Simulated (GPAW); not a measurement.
**AlAs: accuracy against cost in an optics calculation**

Aim: the k-mesh of the sum at mesh points that the static response and the spectrum of AlAs need.

Method: DFT, PBE, plane-wave PAW (GPAW data sets), scalar-relativistic, RPA, optical limit, in GPAW 26.7.0.

## 1. The structure

The structure is cubic, space group F-43m (No. 216). Conventional cell: a = 5.661 Å, b = 5.661 Å, c = 5.661 Å, α = 90.00°, β = 90.00°, γ = 90.00°. As has 4 Al at 2.45 Å nearest. Nearest to Al lie 4 As at 2.45 Å. Farther neighbours are not listed.

## 2. Ground state

First the ground state: is it a metal or has it a gap?

Input file gs.py:

```python
from ase import Atoms
from ase.dft.bandgap import bandgap
from gpaw import GPAW, PW, FermiDirac

atoms = Atoms(['As', 'Al'],
              cell=[[0.000000000000, 2.830400000000, 2.830400000000],
                    [2.830400000000, 0.000000000000, 2.830400000000],
                    [2.830400000000, 2.830400000000, 0.000000000000]],
              scaled_positions=[[0.750000000000, 0.750000000000, 0.750000000000],
                                [0.000000000000, 0.000000000000, 0.000000000000]],
              pbc=[True, True, True])
atoms.calc = GPAW(mode=PW(550), xc='PBE', kpts={'size': (7, 7, 7), 'gamma': True},
                  occupations=FermiDirac(0.05), maxiter=150, txt='gs.txt')
print('energy (eV)', atoms.get_potential_energy())
print('Fermi level (eV)', atoms.calc.get_fermi_level())
print('valence electrons', atoms.calc.get_number_of_electrons())
print('gap (eV)', bandgap(atoms.calc, output=None)[0])
print('direct gap (eV)', bandgap(atoms.calc, direct=True, output=None)[0])
atoms.calc.write('gs.gpw')
```

Started as:

```console
$ OMP_NUM_THREADS=1 python gs.py
```

Numbers of over 12 decimals in the logs are rounded to 6 here.

The program printed:

```text
__  _  _
 | _ |_)|_||  |
 |__||  | ||/\| - 26.7.0

Versions:
  Python: 3.12.14
  ASE:    3.29.0
  Numpy:  2.5.5
  Scipy:  1.18.1
  Libxc:  7.0.0

Input parameters:
  mode=PW(ecut=550.0),
  kpts=MonkhorstPack(size=(7, 7, 7), gamma=True),
  maxiter=150,
  occupations=Occupations(name='fermi-dirac', width=0.05, fixmagmom=False),
  xc=XC(name='PBE')

Diagonalizing LCAO Hamiltonian
Converting LCAO to pw mode

[...]
|          6 |         8.603 |     0.000 |
|          7 |         8.603 |     0.000 |

Gap: 1.542 eV
Transition (v -> c):
  (s=0, k=0, n=3, [0.00, 0.00, 0.00]) -> (s=0, k=16, n=4, [0.43, 0.43, 0.00])
Direct/indirect transitions are different
Direct gap: 2.063 eV
Transition at: (s=0, k=0, n=3, [0.00, 0.00, 0.00])

--- standard output ---
energy (eV) -9.348522
Fermi level (eV) 5.066955
valence electrons 8.0
gap (eV) 1.541843
direct gap (eV) 2.063491
[key lines of the parts left out:]
Converged in 8 steps
Free energy:      -9.348522
dipole moment: (-6.378561, -6.378561, -6.378561)  # |e|*Ang
```

Wall time 4.3 s (1 thread of Arm Neoverse V2, shared host); peak memory 0.14 GiB.

There is a gap, 1.54 eV on this mesh (points off the mesh can give less), so no carriers' term is needed.

## 3. Bands for the response

The response needs many more empty bands than the density does.

Input file nscf.py:

```python
from ase.dft.bandgap import bandgap
from gpaw import GPAW, FermiDirac

calc = GPAW('gs.gpw').fixed_density(kpts={'size': (13, 13, 13), 'gamma': True}, nbands=37, convergence={'bands': 31},
                                    occupations=FermiDirac(0.001), txt='nscf.txt')
print('gap (eV)', bandgap(calc, output=None)[0])
print('direct gap (eV)', bandgap(calc, direct=True, output=None)[0])
print('top band over the Fermi level (eV)', min(calc.get_eigenvalues(kpt=k)[30] for k in range(len(calc.get_ibz_k_points()))) - calc.get_fermi_level())
calc.write('full.gpw', mode='all')
```

Started as:

```console
$ OMP_NUM_THREADS=1 python nscf.py
```

The program printed:

```text
Diagonalizing LCAO Hamiltonian
Converting LCAO to pw mode
convergence criteria:
- Maximum integral of absolute [eigenst]ate change: 4e-08 eV^2 / valence electron
maximum number of iterations: 150

SCF iterations
|iter     |      energy | eigst |  dens |
|iter:   1||             | +3.80 |       |
|iter:   2||             | +2.17 |       |
|iter:   3||             | +0.51 |       |
[...]
|iter:  12||             | -6.53 |       |
|iter:  13||             | -6.95 |       |
|iter:  14||             | -7.46c|       |
SCF steps: 14
  __  _  _
 | _ |_)|_||  |
 |__||  | ||/\| - 26.7.0

Versions:
  Python: 3.12.14
  ASE:    3.29.0
  Numpy:  2.5.5
  Scipy:  1.18.1
  Libxc:  7.0.0

Input parameters:
  mode=PW(ecut=550.0),
  convergence={'bands': 31},
  gpts=array([24, 24, 24]),
  kpts=MonkhorstPack(size=(13, 13, 13), gamma=True),
  maxiter=150,
  nbands=37,
  occupations=Occupations(name='fermi-dirac', width=0.001, fixmagmom=False),
  parallel={},
  xc=XC(name='PBE')

--- standard output ---
gap (eV) 1.463738
direct gap (eV) 2.063491
top band over the Fermi level (eV) 31.802707
```

Elapsed: 84 s, on 1 thread; peak memory 0.23 GiB.

## 4. Dielectric function, RPA

Local fields let the induced charge screen the field inside the cell, which as a rule lowers ε, most along directions where the density is uneven.

Input file df.py:

```python
from gpaw.response.df import DielectricFunction

df = DielectricFunction('full.gpw', frequencies={'type': 'nonlinear', 'domega0': 0.03, 'omega2': 8},
                        ecut=70,
                        eta=0.12,
                        nbands=31,
                        txt='df.txt')
for direction in ['x']:
    df.get_dielectric_function(xc='RPA', direction=direction, filename=f'df_{direction}.csv')
```

Started as:

```console
$ OMP_NUM_THREADS=1 python df.py
```

The program printed:

```text
Using integrator: PointIntegrator
NonLinearFrequencyDescriptor(from 0.000 to 51.018 eV, 468 points)
Nonperiodic BCs:  [False False False]
Using integrator: PointIntegrator
NonLinearFrequencyDescriptor(from 0.000 to 51.018 eV, 468 points)
Nonperiodic BCs:  [False False False]

Calculating chi0 body with:
    Ground state adapter containing:
    Number of spins: 1
    Number of kpoints: 2197
    Number of irreducible kpoints: 84
    Number of completely occupied states: 4
    Number of partially occupied states: 4

    Linear response parametrization:
    q_c: [0.0, 0.0, 0.0]
[...]
Calculating chi0 optical extensions with:
    Ground state adapter containing:
    Number of spins: 1
    Number of kpoints: 2197
    Number of irreducible kpoints: 84
    Number of completely occupied states: 4
    Number of partially occupied states: 4

    Linear response parametrization:
    Number of frequency points: 468
    Planewave cutoff: 70.0
    Number of bands: 31
    Number of planewaves: 59
    Broadening (eta): 0.12
Integrating chi0 head and wings.

Symmetries of q_c:
    Direct symmetries (Uq -> q): 24
    Indirect symmetries (TUq -> q): 24
In total 48 allowed symmetries.

84 groups of equivalent kpoints. 96.176604% reduction.

Integral kind: spectral function wings
```

It took 7.5 s on 1 thread; peak memory 0.28 GiB.

Values under the direct gap are tails of Lorentzian lines. Table of Im ε, E ∥ x by photon energy; read off at these points:

```csv
photon energy (eV),"Im ε, E ∥ x"
0.00,0
0.50,0.0505
1.00,0.114
1.50,0.220
2.00,0.725
2.50,1.62
3.00,6.83
3.50,9.31
4.00,16.7
4.20,25.7
4.50,15.0
4.75,18.6
5.00,12.5
5.50,10.3
6.00,6.68
6.50,5.93
7.00,4.34
7.50,3.30
8.00,2.94
8.50,2.23
9.00,2.23
9.50,1.77
10.00,1.47
10.50,1.21
11.00,0.966
11.50,0.664
12.00,0.720
12.50,0.534
13.00,0.412
13.50,0.381
```

The most distinct maxima of the Im ε, E ∥ x lie at 4.20 and 4.75 eV, the highest at 4.20 eV. 

## 5. K-mesh of the sum at mesh points

A plain sum over mesh points converges slowly, because sharp features of the joint density of states are sampled at few places.

df.py is that of step 4.

Each run of this series follows a band step on its own mesh, and only the first axis is run.

```csv
k-mesh of the sum at mesh points,"electronic dielectric constant ε∞, mean over x, y and z (by symmetry where fewer were run)",against the last (%),curve against the last (%),time,memory (GiB)
5×5×5,11.39,+33.59,55.8,14 s,0.27
6×6×6,10.05,+17.91,45.4,21 s,0.27
8×8×8,8.975,+5.29,29.3,34 s,0.27
9×9×9,8.772,+2.90,22.3,40 s,0.27
11×11×11,8.601,+0.89,15.1,62 s,0.27
13×13×13,8.547,+0.27,16.0,91 s,0.28
15×15×15,8.53,+0.06,10.9,2.1 min,0.28
17×17×17,8.525,+0.00,0.0,2.9 min,0.29
```

The curve's departure is the area between Im ε of a run and of the last, over the area under the last, as far as both reach. Times are for 1 thread of Arm Neoverse V2, shared host, the bands' step included.

The Im ε has structure finer than the step of the table below, so its rows give means over 0.5 eV, whole bins alone (the curve runs from 0 to 14.0 eV). Peaks (eV: height): 5×5×5 3.10: 30.6, 4.33: 52.8; 11×11×11 4.24: 23.8; 17×17×17 4.38: 24.7.

The runs together. Table of Im ε by photon energy; means over each step:

```csv
photon energy (eV),5×5×5,11×11×11,17×17×17
0.5,0.105,0.0525,0.0503
1.0,0.261,0.120,0.113
1.5,0.711,0.244,0.217
2.0,4.56,0.782,0.544
2.5,3.13,1.69,1.54
3.0,20.1,6.07,5.43
3.5,9.02,9.09,9.75
4.0,20.9,17.0,15.9
4.5,27.9,17.3,20.6
5.0,7.82,13.3,10.6
5.5,7.63,11.2,10.7
6.0,4.08,6.22,7.58
6.5,2.48,5.46,5.44
7.0,3.38,4.65,4.57
7.5,4.70,3.59,3.24
8.0,5.26,3.12,3.10
8.5,4.13,2.08,2.30
9.0,2.56,2.17,2.09
9.5,1.27,1.61,1.74
10.0,0.523,1.68,1.45
10.5,0.758,1.08,1.26
11.0,1.54,1.01,0.923
11.5,0.729,0.713,0.764
12.0,0.486,0.671,0.637
12.5,0.526,0.498,0.522
13.0,0.349,0.431,0.420
13.5,0.293,0.350,0.383
```

From 11×11×11 on, the result stays within 1 % of the last run, at 36 % of its time. The curve still moves by 11 % between the last two runs.

## 6. Outcome

| Property | Result |
| --- | --- |
| k-mesh of the sum at mesh points | 11×11×11 (8.601, 62 s) |

What this shows: Settings that hold the static response within 1 %: k-mesh of the sum at mesh points: 11×11×11. The cheapest run is off by 33.6 %. The other settings weren't varied here. Convergence concerns the numerics only. Excitons and phonon-assisted transitions are missing; PBE gaps are as a rule too small, which pulls the onset down and ε∞ up. The sum runs over mesh points, so small or evenly spaced maxima can still be ripples of the mesh.

[Machine, clock and banner lines and Python warnings are left out of the logs.]

[Logs are printed without paths, hosts, clocks, repeated set-up lines and the standing remarks that a program may print on its own settings, such as how far it seeks lower states.]

[Hosts, paths, dates, database ids (printed as entryN), source tags and the programs' standing remarks are cut or masked in the printed files.]
